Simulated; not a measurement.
# CmPt2: valence-band photoemission, part 4 of 4

Wanted: projected DOS of CmPt2, weighted into photoemission and X-ray emission spectra, at several levels of theory.

DFT, PBE, plane-wave PAW, default files, scalar-relativistic (the session's first sound run).

So far, magnetization (μB): step 2 (self-consistent run, DOS and bands, PBE) 13.9; step 3 (with spin–orbit coupling, PBE spin-orbit) 13.3; step 5 (with a Hubbard U, PBE+U) 14.2.

In doubt: an open 5f shell, unless half filled, can sit in one of many states, so energies may not be the lowest and differences between runs may mislead; warnings of the run leave room for a lower electronic state (step 8), so energies may not be the lowest and differences between runs may mislead.

### Step 6. With r²SCAN

This step: DFT, r2SCAN, plane-wave PAW, default files, scalar-relativistic.

The run is repeated with r²SCAN on the same cell, to see how much the levels hang on the functional.

File input.yaml:

```yaml
crystal:
  lattice:
    - [0.0, 3.8125, 3.8125]
    - [3.8125, 0.0, 3.8125]
    - [3.8125, 3.8125, 0.0]
  atoms:
    - { symbol: Cm, position: [0.75, 0.75, 0.75], spin: 7.0 }
    - { symbol: Cm, position: [0.5, 0.5, 0.5], spin: 7.0 }
    - { symbol: Pt, position: [0.125, 0.625, 0.125] }
    - { symbol: Pt, position: [0.125, 0.125, 0.625] }
    - { symbol: Pt, position: [0.625, 0.125, 0.125] }
    - { symbol: Pt, position: [0.125, 0.125, 0.125] }
magnetization:
  spin_polarized: true
kpoints:
  mp_grid: { grid: [8, 8, 8] }
  band_path:
    path:
      - [[0.0, 0.0, 0.0], [0.5, 0.0, 0.5], [0.625, 0.25, 0.625]]
      - [[0.375, 0.375, 0.75], [0.0, 0.0, 0.0], [0.5, 0.5, 0.5], [0.5, 0.25, 0.75], [0.5, 0.0, 0.5]]
    npoints: 15
scf:
  occupations: { method: fermi_dirac, width: 0.05 }
  n_extra_bands: 16
hamiltonian:
  xc: r2scan
  pseudopotentials: { kind: paw }
output:
  forces: true
  stress: true
  dos:
    projected: true
    de: 0.05
    e_range: [-28, 12]
    nscf_kmesh: { grid: [14, 14, 14] }
  fatbands: true
```

Run with:

```sh
dft run input.yaml --threads 4 --pin off --max-ram 12288MiB --backend cpu --events-out ev --progress --plain --runs-dir out
```

Numbers of over 12 decimals in the logs are rounded to 6 here.

The program printed:

```text
[...]
Crystal: 6 atoms, lattice volume = 110.831 Å³
Basis set: ecut = 500 eV, 2741 PW (Γ), exchange–correlation on 160×160×160 points (64 copies of the dense FFT grid, shifted against one another)
Bands: 70, of which v1, the nominal top of the filled ones, is band 54 counted from 1 (53 counted from 0)
Symmetry: 48 space group operations
[...]
k-points: 29 of 512
[...]
Starting moments: Σ|m| = 14 μB on 2 of 6 sites
[...]
SCF iter   1: F=—  HF=-82564.114393 eV  |F-HF|=—  |Δ(HF+E_count)|=         —  Δρ=1.05e-1 (↑1.05e-1 ↓9.67e-2)  dr2=9.89e1  dr2_τ=9.11e-1  dr2_m=4.69e-2  M=13.770 μB ∫|m|=14.660 μB  β_m=1.00  ethr=3.10e-3  ⟨swp⟩=4.9  Hψ=11779  notcnv=0  defer=1
[...]
SCF iter  17: F=-82552.587586 eV  HF=-82552.587586 eV  |F-HF|=9.58e-9  |Δ(HF+E_count)|=   2.33e-8  Δρ=1.37e-6 (↑1.29e-6 ↓1.37e-6)  dr2=4.05e-9  dr2_τ=8.89e-11  dr2_m=2.21e-10  M=14.104 μB ∫|m|=14.285 μB  ethr=9.05e-12  ⟨swp⟩=7.3  Hψ=14207  notcnv=0
SCF 1 converged in 17 iterations: F = -82552.587586 eV  dr2 = 4.05e-9
[...]
this state was not tested for a lower state beside it, because the mixer in use, unlike msr1, does not test its closes by its own steps (another_mixer; see scf.mixing.algorithm and scf.lower_state_search)
[...]
SCF converged after 17 iterations
Magnetization: 14.1040 μB (61.0520 up, 46.9480 down)
Absolute magnetization: 14.2899 μB (∫|ρ↑−ρ↓|, with the PAW one-centre terms)
[...]
Per-site moments (μB) at R_I (Å): [(6.861280, 1.303978), (6.861280, 1.303978), (-0.015214, 1.112036), (-0.015214, 1.112036), (-0.015214, 1.112036), (-0.015214, 1.112036)]
Free energy (F): -82552.587586 eV
[...]
Internal energy: -82552.569918 eV  (E = F + TS)
E sigma→0 (E₀):  -82552.578752 eV
Entropy (-TS):   -0.017668 eV (-2.945 meV/atom)
Fermi energy:    21.493322 eV
[...]
--- Stress (GPa, compression-positive) ---
        5.897420       0.000000       0.000000
        0.000000       5.897420       0.000000
        0.000000      -0.000000       5.897420
  P = ⅓ Tr σ = 5.8974 GPa (58.974 kbar)
--- Band table (eV; the first three rows and the last of 58) ---
  k-point 0 ↑: bands = [... 50 lower, 19.3886, 19.4321, 19.4321, 19.5217, 19.5217, 19.5217, 19.8976, 19.8976, ... 12 higher]
  k-point 1 ↑: bands = [... 50 lower, 19.2197, 19.2715, 19.2715, 19.4693, 19.4693, 19.5313, 20.2575, 20.2575, ... 12 higher]
  k-point 2 ↑: bands = [... 50 lower, 18.7051, 18.7927, 18.7927, 19.5193, 19.5267, 19.5267, 19.5540, 20.0050, ... 12 higher]
  k-point 28 ↓: bands = [... 50 lower, 22.7810, 22.7810, 23.0167, 23.0167, 23.0857, 23.0857, 23.2933, 23.2933, ... 12 higher]
```

It took 37 s on 4 threads of Intel Xeon Platinum 8559C (Emerald Rapids), shared host; peak memory 1.4 GiB; 2.4 min of CPU time.

Numbers from this step:

* free energy: -82552.5876 eV
* energy at zero smearing: -82552.5788 eV
* smearing term TS: 0.01767 eV
* Fermi energy: 21.49 eV
* magnetization: 14.10 μB
* absolute magnetization: 14.29 μB
* site moments: 6.861, 6.861, -0.01521, -0.01521, -0.01521, -0.01521 μB
* pressure: 5.897 GPa
* share of occupied states in no projected shell: 0.0082 of the occupied states in the window
* DOS at the Fermi level: 2.106 states/eV/cell

Electronic bands along the path, in eV, zero at the Fermi level; # counts the bands kept:

| point | up #35 | up #36 | up #37 | up #38 | down #21 | down #22 | down #23 | down #24 |
| --- | --- | --- | --- | --- | --- | --- | --- | --- |
| Γ | -0.31 | -0.31 | -0.31 | 0.51 | 0.16 | 0.27 | 0.27 | 0.27 |
| 0.47 of the way | -1.14 | -1.10 | -1.05 | -0.17 | -1.21 | -1.21 | -0.59 | 0.34 |
| X | -1.88 | -1.88 | -0.36 | -0.36 | -1.93 | -1.93 | 0.04 | 0.04 |
| 0.47 of the way | -1.86 | -1.66 | -0.37 | -0.21 | -1.90 | -1.70 | -0.05 | 0.15 |
| U | -1.69 | -1.31 | -0.49 | 0.25 | -1.80 | -1.36 | -0.32 | 0.46 |
| jump to K | -1.69 | -1.31 | -0.49 | 0.25 | -1.80 | -1.36 | -0.32 | 0.46 |
| 0.53 of the way | -1.13 | -1.06 | -0.46 | 0.44 | -1.09 | -0.77 | -0.42 | 0.40 |
| Γ | -0.31 | -0.31 | -0.31 | 0.51 | 0.16 | 0.27 | 0.27 | 0.27 |
| 0.47 of the way | -1.46 | -0.32 | 0.07 | 0.07 | -1.34 | -0.15 | 0.18 | 0.18 |
| L | -1.67 | 0.47 | 0.47 | 0.51 | -1.75 | -0.11 | 0.43 | 0.43 |
| 0.47 of the way | -1.65 | -0.60 | -0.20 | 0.69 | -1.74 | -0.66 | -0.31 | 0.52 |
| W | -1.30 | -1.30 | -0.20 | -0.20 | -1.44 | -1.44 | -0.05 | -0.05 |
| 0.53 of the way | -1.63 | -1.63 | -0.25 | -0.25 | -1.69 | -1.69 | 0.04 | 0.04 |
| X | -1.88 | -1.88 | -0.36 | -0.36 | -1.93 | -1.93 | 0.04 | 0.04 |

Of the projections kept (Cm s, Cm d, Cm f, Pt s, Pt d, not projected), the largest for each band there; the rest of the weight can lie on other orbitals:

| point | up #35 | up #36 | up #37 | up #38 | down #21 | down #22 | down #23 | down #24 |
| --- | --- | --- | --- | --- | --- | --- | --- | --- |
| Γ | Cm d 0.83 | Cm d 0.83 | Cm d 0.83 | Pt d 1.00 | not projected 0.56 | Cm d 0.73 | Cm d 0.73 | Cm d 0.73 |
| X | Pt d 0.93 | Pt d 0.93 | Cm d 0.38 | Cm d 0.38 | Pt d 0.98 | Pt d 0.98 | Cm d 0.36 | Cm d 0.36 |
| U | Pt d 0.96 | Pt d 0.96 | Pt d 0.68 | Cm d 0.33 | Pt d 0.98 | Pt d 0.95 | Pt d 0.59 | Cm s 0.28 |
| K | Pt d 0.96 | Pt d 0.96 | Pt d 0.68 | Cm d 0.33 | Pt d 0.98 | Pt d 0.95 | Pt d 0.59 | Cm s 0.28 |
| Γ | Cm d 0.83 | Cm d 0.83 | Cm d 0.83 | Pt d 1.00 | not projected 0.56 | Cm d 0.73 | Cm d 0.73 | Cm d 0.73 |
| L | Pt d 0.96 | Cm d 0.81 | Cm d 0.81 | Pt d 1.00 | Pt d 0.99 | Cm s 0.36 | Cm f 0.44 | Cm f 0.44 |

Side by side:

| quantity | this run | base run | difference |
| --- | --- | --- | --- |
| DOS at the Fermi level (states/eV/cell) | 2.1061 | 2.3837 | -0.278 |

Of the bands kept, 7 cross the Fermi level on this path, both spins counted.

### Step 7. Other settings

This step: DFT, PBE, plane-wave PAW, default files, scalar-relativistic; changed: crystal.symmetry = {"detect": false}.

Other settings are tried.

input.yaml, as its differences from that of step 6:

```diff
@@ -12,2 +12,3 @@
     - { symbol: Pt, position: [0.125, 0.125, 0.125] }
+  symmetry: { detect: false }
 magnetization:
@@ -16,7 +17,2 @@
   mp_grid: { grid: [8, 8, 8] }
-  band_path:
-    path:
-      - [[0.0, 0.0, 0.0], [0.5, 0.0, 0.5], [0.625, 0.25, 0.625]]
-      - [[0.375, 0.375, 0.75], [0.0, 0.0, 0.0], [0.5, 0.5, 0.5], [0.5, 0.25, 0.75], [0.5, 0.0, 0.5]]
-    npoints: 15
 scf:
@@ -25,3 +21,3 @@
 hamiltonian:
-  xc: r2scan
+  xc: pbe
   pseudopotentials: { kind: paw }
@@ -35,2 +31 @@
     nscf_kmesh: { grid: [14, 14, 14] }
-  fatbands: true
```

The program printed:

```text
Warning: the band count 70 (scf.n_extra_bands) hosts the net moment |M| = 14.0000 μB (N_el = 108) but caps the reachable moment at 2·n_bands − N_el = 32.0000 μB, below the 74 bands that the automatic rule leaves for it — a moment growing past the seed, or the majority channel's smearing tail, pins there with fewer empty majority states than that count leaves; raise or omit scf.n_extra_bands unless the cap is intended
Cm: projections on atomic orbitals take those of the free atom [Xe 4f14 5d10] 5f7 6s2 6p6 6d1 7s2, of charge +0.00 (hamiltonian.pseudopotentials.projection_atoms); the dataset's partial waves leave at most 1.5e-4 of an orbital's norm unspanned inside its sphere
scf.n_extra_bands = 16 over 54 filled bands (N_el = 108.0): the run solves 70 bands
Engine: dft, x86_64-unknown-linux-gnu
Pseudopotentials: kind: paw
Pseudopotential: Cm, paw, valence charge 18, recommended cutoff 420 eV (normal), Cm.paw
Pseudopotential: Pt, paw, valence charge 18, recommended cutoff 420 eV (normal), Pt.paw
Functional definition: PBE
  parameter kappa = 0.804
  parameter beta = 0.066725
  exchange = pbe_x(kappa = kappa, mu = beta*pi^2/3)
  correlation = pbe_c(beta = beta)
Crystal: 6 atoms, lattice volume = 110.831 Å³
Basis set: ecut = 420 eV, 2109 PW (Γ), exchange–correlation on 80×80×80 points (8 copies of the dense FFT grid, shifted against one another)
Bands: 70, of which v1, the nominal top of the filled ones, is band 54 counted from 1 (53 counted from 0)
Symmetry: 1 space group operations
k-points: 260 of 512 (time reversal used)
Non-local potential: Cm, projectors of the file, l = 0: 3, l = 1: 2, l = 2: 2, l = 3: 3
Non-local potential: Pt, projectors of the file, l = 0: 3, l = 1: 2, l = 2: 2, l = 3: 1
PAW form: soft (Blöchl's): semilocal exchange-correlation on the pseudo side does not see the compensation charge
PAW one-centre angular grid: Cm, 590 points (default); XC on 64 Gauss nodes
PAW one-centre angular grid: Pt, 590 points (default); XC on 64 Gauss nodes
Initial density: superposition of atomic densities (chi_scale 0.1, normalization cell, long waves kept (reshape's long-wave potential 0.00 eV rms))
Starting moments: Σ|m| = 14 μB on 2 of 6 sites
Initial wavefunctions: pseudopotential atomic-orbital guess
Functional: x = pbe(κ = 0.804, μ = 0.219515), c = pbe(β = 0.066725)
SCF iter   1: F=—  HF=-82502.951957 eV  |F-HF|=—  |Δ(HF+E_count)|=         —  Δρ=1.20e-1 (↑1.20e-1 ↓1.17e-1)  dr2=1.40e2  dr2_m=1.52e-1  M=13.263 μB ∫|m|=14.143 μB  β_m=0.30  ethr=3.10e-3  ⟨swp⟩=4.2  Hψ=104564  notcnv=0
Mixer restart at iter 1: flushing history
preconditioner: auto → Kerker (q_TF=auto, 2.717 Å⁻¹)  [metal: Δε(μ)=0.012 eV  Ē_g=8.308 eV  σ=0.050 eV  W_gap=0.06  n_scr=26 (ndim 8)  ℏωp=29.9 eV  f_vac=0.000  D(μ)=7.33/eV (n_scr^D=64)]
[...]
SCF iter   3: F=—  HF=-82486.516526 eV  |F-HF|=—  |Δ(HF+E_count)|=    2.46e0  Δρ=9.98e-3 (↑9.26e-3 ↓9.98e-3)  dr2=5.31e-1  dr2_m=7.93e-3  M=13.682 μB ∫|m|=13.732 μB  β_m=0.58  ethr=3.10e-3  ⟨swp⟩=2.1  Hψ=65227  notcnv=0  defer=1083
SCF iter   4: F=—  HF=-82486.593873 eV  |F-HF|=—  |Δ(HF+E_count)|=   7.73e-2  Δρ=5.06e-3 (↑5.06e-3 ↓4.77e-3)  dr2=9.20e-2  dr2_m=2.22e-3  M=13.842 μB ∫|m|=13.864 μB  β_m=0.67  ethr=4.92e-4  ⟨swp⟩=2.5  Hψ=59515  notcnv=0  defer=1240
SCF iter   5: F=—  HF=-82486.633029 eV  |F-HF|=—  |Δ(HF+E_count)|=   3.92e-2  Δρ=3.05e-3 (↑1.11e-3 ↓3.05e-3)  dr2=2.65e-2  dr2_m=1.77e-3  M=13.892 μB ∫|m|=13.915 μB  β_m=0.84  ethr=8.51e-5  ⟨swp⟩=2.1  Hψ=58622  notcnv=0  defer=1240
SCF iter   6: F=—  HF=-82486.654572 eV  |F-HF|=—  |Δ(HF+E_count)|=   2.15e-2  Δρ=1.39e-3 (↑4.99e-4 ↓1.39e-3)  dr2=7.30e-3  dr2_m=3.30e-4  M=13.924 μB ∫|m|=13.953 μB  β_m=0.92  ethr=2.45e-5  ⟨swp⟩=2.0  Hψ=62833  notcnv=0  defer=1240
SCF iter   7: F=—  HF=-82486.654579 eV  |F-HF|=—  |Δ(HF+E_count)|=   7.19e-6  Δρ=4.27e-4 (↑4.27e-4 ↓3.16e-4)  dr2=6.31e-4  dr2_m=2.71e-5  M=13.932 μB ∫|m|=13.965 μB  β_m=0.92  ethr=6.76e-6  ⟨swp⟩=2.0  Hψ=63304  notcnv=0  defer=1240
SCF iter   8: F=—  HF=-82486.654840 eV  |F-HF|=—  |Δ(HF+E_count)|=   2.60e-4  Δρ=1.92e-4 (↑1.92e-4 ↓1.62e-4)  dr2=2.30e-4  dr2_m=2.72e-6  M=13.927 μB ∫|m|=13.959 μB  β_m=0.96  ethr=5.84e-7  ⟨swp⟩=2.0  Hψ=51122  notcnv=0  defer=1240
SCF iter   9: F=—  HF=-82486.654800 eV  |F-HF|=—  |Δ(HF+E_count)|=   4.00e-5  Δρ=8.47e-5 (↑8.47e-5 ↓7.86e-5)  dr2=4.50e-5  dr2_m=1.84e-6  M=13.926 μB ∫|m|=13.958 μB  β_m=0.98  ethr=2.13e-7  ⟨swp⟩=1.2  Hψ=36616  notcnv=0  defer=1240
[...]
SCF iter  19: F=—  HF=-82486.695491 eV  |F-HF|=—  |Δ(HF+E_count)|=   5.87e-6  Δρ=3.70e-5 (↑3.70e-5 ↓2.29e-5)  dr2=2.59e-6  dr2_m=4.07e-7  M=-0.000 μB ∫|m|=13.664 μB  β_m=0.87  ethr=2.25e-8  ⟨swp⟩=2.0  Hψ=56007  notcnv=0  defer=1313
SCF iter  20: F=—  HF=-82486.695490 eV  |F-HF|=—  |Δ(HF+E_count)|=   1.15e-6  Δρ=1.18e-5 (↑7.94e-6 ↓1.18e-5)  dr2=2.66e-7  dr2_m=4.71e-8  M=-0.000 μB ∫|m|=13.664 μB  β_m=0.93  ethr=2.40e-9  ⟨swp⟩=2.0  Hψ=56183  notcnv=0  defer=1313
SCF iter  21: F=—  HF=-82486.695491 eV  |F-HF|=—  |Δ(HF+E_count)|=   6.52e-7  Δρ=6.47e-6 (↑2.33e-6 ↓6.47e-6)  dr2=9.63e-8  dr2_m=1.14e-8  M=-0.000 μB ∫|m|=13.664 μB  β_m=0.97  ethr=2.47e-10  ⟨swp⟩=2.0  Hψ=56382  notcnv=0  defer=1313
SCF iter  22: F=—  HF=-82486.695491 eV  |F-HF|=—  |Δ(HF+E_count)|=   9.10e-8  Δρ=5.47e-6 (↑5.47e-6 ↓3.41e-6)  dr2=1.03e-7  dr2_m=6.65e-9  M=-0.000 μB ∫|m|=13.664 μB  β_m=0.98  ethr=8.91e-11  ⟨swp⟩=2.0  Hψ=56608  notcnv=0  defer=1313
SCF iter  23: F=-82486.695491 eV  HF=-82486.695491 eV  |F-HF|=1.63e-9  |Δ(HF+E_count)|=   1.24e-8  Δρ=9.63e-7 (↑3.51e-7 ↓9.63e-7)  dr2=2.01e-9  dr2_m=1.36e-10  M=-0.000 μB ∫|m|=13.664 μB  ethr=8.91e-11  ⟨swp⟩=8.3  Hψ=119140  notcnv=0
SCF 1 converged in 23 iterations: F = -82486.695491 eV  dr2 = 2.01e-9
[...]
WARN: the starting moments were not kept: 1 of 2 ended reversed and 1 kept their direction, counting a site from 0.1 μB. The largest reversed, site 1 (counted from 0, in the order of the report's site_moments_mub), started with +7.0 μB and closes at -6.7e0 μB in its sphere. The net magnetisation is 3.5e-6 μB in size, at most 0.1 of the 14 μB that the starting moments add up to as vectors. The SCF closed on another ma [...]
NSCF: frozen V_eff on 1376 k-points
```

Run time: 3.4 min. Hardware: 4 threads; peak memory 7.8 GiB.

The run was cut off at the time limit after its SCF cycle had converged; no result of it is taken.

### Step 8. Other settings: scf.algorithm = "density_mixing"

This step: DFT, PBE, plane-wave PAW, default files, scalar-relativistic; changed: scf.algorithm = "density_mixing".

Some settings are changed to see whether the read-outs move.

input.yaml, as its differences from that of step 7:

```diff
@@ -12,3 +12,2 @@
     - { symbol: Pt, position: [0.125, 0.125, 0.125] }
-  symmetry: { detect: false }
 magnetization:
@@ -20,2 +19,3 @@
   n_extra_bands: 16
+  algorithm: density_mixing
 hamiltonian:
```

The program printed:

```text
[...]
Crystal: 6 atoms, lattice volume = 110.831 Å³
Basis set: ecut = 420 eV, 2109 PW (Γ), exchange–correlation on 80×80×80 points (8 copies of the dense FFT grid, shifted against one another)
Bands: 70, of which v1, the nominal top of the filled ones, is band 54 counted from 1 (53 counted from 0)
Symmetry: 48 space group operations
[...]
k-points: 29 of 512
[...]
Starting moments: Σ|m| = 14 μB on 2 of 6 sites
[...]
SCF iter   1: F=—  HF=-82502.951943 eV  |F-HF|=—  |Δ(HF+E_count)|=         —  Δρ=1.20e-1 (↑1.20e-1 ↓1.17e-1)  dr2=1.40e2  dr2_m=1.51e-1  M=13.263 μB ∫|m|=14.143 μB  β_m=0.30  ethr=3.10e-3  ⟨swp⟩=4.1  Hψ=11620  notcnv=0
[...]
SCF iter  12: F=-82486.654794 eV  HF=-82486.654794 eV  |F-HF|=5.22e-9  |Δ(HF+E_count)|=   7.89e-8  Δρ=1.47e-6 (↑1.47e-6 ↓8.75e-7)  dr2=8.78e-9  dr2_m=2.56e-10  M=13.925 μB ∫|m|=13.957 μB  ethr=4.06e-11  ⟨swp⟩=8.2  Hψ=13647  notcnv=0
[...]
SCF 1 converged in 12 iterations: F = -82486.654794 eV  dr2 = 8.78e-9
[...]
SCF converged after 12 iterations
Magnetization: 13.9252 μB (60.9626 up, 47.0374 down)
Absolute magnetization: 13.9603 μB (∫|ρ↑−ρ↓|, with the PAW one-centre terms)
[...]
Per-site moments (μB) at R_I (Å): [(6.705171, 1.303978), (6.705171, 1.303978), (0.027030, 1.112036), (0.027030, 1.112036), (0.027030, 1.112036), (0.027030, 1.112036)]
Free energy (F): -82486.654794 eV
[...]
Internal energy: -82486.632763 eV  (E = F + TS)
E sigma→0 (E₀):  -82486.643779 eV
Entropy (-TS):   -0.022031 eV (-3.672 meV/atom)
Fermi energy:    21.515247 eV
[...]
--- Stress (GPa, compression-positive) ---
        8.462603      -0.000000       0.000000
       -0.000000       8.462603       0.000000
       -0.000000      -0.000000       8.462603
  P = ⅓ Tr σ = 8.4626 GPa (84.626 kbar)
--- Band table (eV; the first three rows and the last of 58) ---
  k-point 0 ↑: bands = [... 50 lower, 19.6485, 19.6485, 19.6485, 19.7910, 19.7910, 19.7910, 20.0791, 20.0791, ... 12 higher]
  k-point 1 ↑: bands = [... 50 lower, 19.4916, 19.4916, 19.5214, 19.6958, 19.6958, 19.8031, 20.4207, 20.4207, ... 12 higher]
  k-point 2 ↑: bands = [... 50 lower, 19.0551, 19.0551, 19.1457, 19.7231, 19.7651, 19.7651, 19.8323, 20.1292, ... 12 higher]
  k-point 28 ↓: bands = [... 50 lower, 22.2422, 22.2422, 22.5116, 22.5116, 22.5344, 22.5344, 22.7096, 22.7096, ... 12 higher]
```

Run time: 13 s. Hardware: 4 threads; peak memory 1 GiB; 51 s of CPU time.

This step gave:

| Quantity | Value |
| --- | --- |
| free energy | -82486.6548 eV |
| energy at zero smearing | -82486.6438 eV |
| smearing term TS | 0.02203 eV |
| Fermi energy | 21.52 eV |
| magnetization | 13.93 μB |
| absolute magnetization | 13.96 μB |
| site moments | 6.705, 6.705, 0.02703, 0.02703, 0.02703, 0.02703 μB |
| pressure | 8.463 GPa |
| share of occupied states in no projected shell | 0.0079 of the occupied states in the window |
| DOS at the Fermi level | 2.384 states/eV/cell |

The free energy moves by 0.0 meV an atom against the base run, the DOS at the Fermi level from 2.38 to 2.38 states/eV.

### Step 9. Outcome

```yaml
least_gap_on_the_mesh_and_the_path: under 0.05 eV or none
strongest_listed_peak_within_13_ev_of_the_zero_at_1486p7_ev: 2.8 eV binding, mostly Cm 5f
strongest_listed_peak_within_13_ev_of_the_zero_at_21p2_ev: 2.8 eV binding, mostly Pt 5d
cm_5f_centre_of_the_filled_part: -2.83 eV (7.2 states an atom)
pt_5d_centre_of_the_filled_part: -3.61 eV (8.9 states an atom)
pbe_22_s_on_4_threads: no clear gap, highest Al Kα peak within 13 eV at 2.8 eV (Cm 5f)
spin_orbit_4p7_min_on_4_threads: no clear gap, highest Al Kα peak within 13 eV at 2.5 eV (Cm 5f)
antiparallel_start_ending_at_a_net_0p0_mu_b_38_s_on_4_threads: no clear gap, highest Al Kα peak within 13 eV at 2.8 eV (Cm 5f)
u_23_s_on_4_threads: no clear gap, highest Al Kα peak within 13 eV at 6.5 eV (Cm 5f)
r2scan_37_s_on_4_threads: no clear gap, highest Al Kα peak within 13 eV at 3.6 eV (Cm 5f)
other_settings_2_13_s_on_4_threads: no clear gap, highest Al Kα peak within 13 eV at 2.8 eV (Cm 5f)
```

**Reading.** CmPt2 is without a gap at the base level, and its valence spectrum changes with photon energy as the shells' cross sections do. At 21.2 eV the valence spectrum has its highest listed peaks within 10.8 eV at 0.5 eV (Pt 5d), 2.8 eV (Pt 5d) and 4.5 eV (Pt 5d). At 1486.7 eV the valence spectrum has its highest listed peak within 13 eV at 2.8 eV (Cm 5f). The shell named is the one with most of the intensity, cross sections included, not always the one with most states there. At 21.2 eV the area is led by Pt 5d (82 %), at 9251.7 eV by Pt 5d (43 %). These are Kohn–Sham levels; self-energy shifts and satellites are missing. Each run has its own recipe for the spectra (widths, photon energies, in some runs the light), so peak heights and places can differ between runs for that reason too. The state is magnetic, reached from one typed start. Runs of this task that aren't shown: a run on the same cell and settings as one shown. Band theory can't give the multiplets or the screened and unscreened peaks that open f shells show in photoemission, so the f part is a rough guide.

[Logs are printed without paths, hosts, clocks, repeated set-up lines and the standing remarks that a program may print on its own settings, such as how far it seeks lower states.]

[Hosts, paths, dates, database ids (printed as entryN), source tags and the programs' standing remarks are cut or masked in the printed files.]

[Maps of the electrostatic potential energy from the program leave out the sawtooth potential of an applied field or a dipole correction, so their vacuum need not be flat; work functions include it.]

[Peak lists hold at most the 14 tallest peaks of each spectrum; further lines can be left out.]
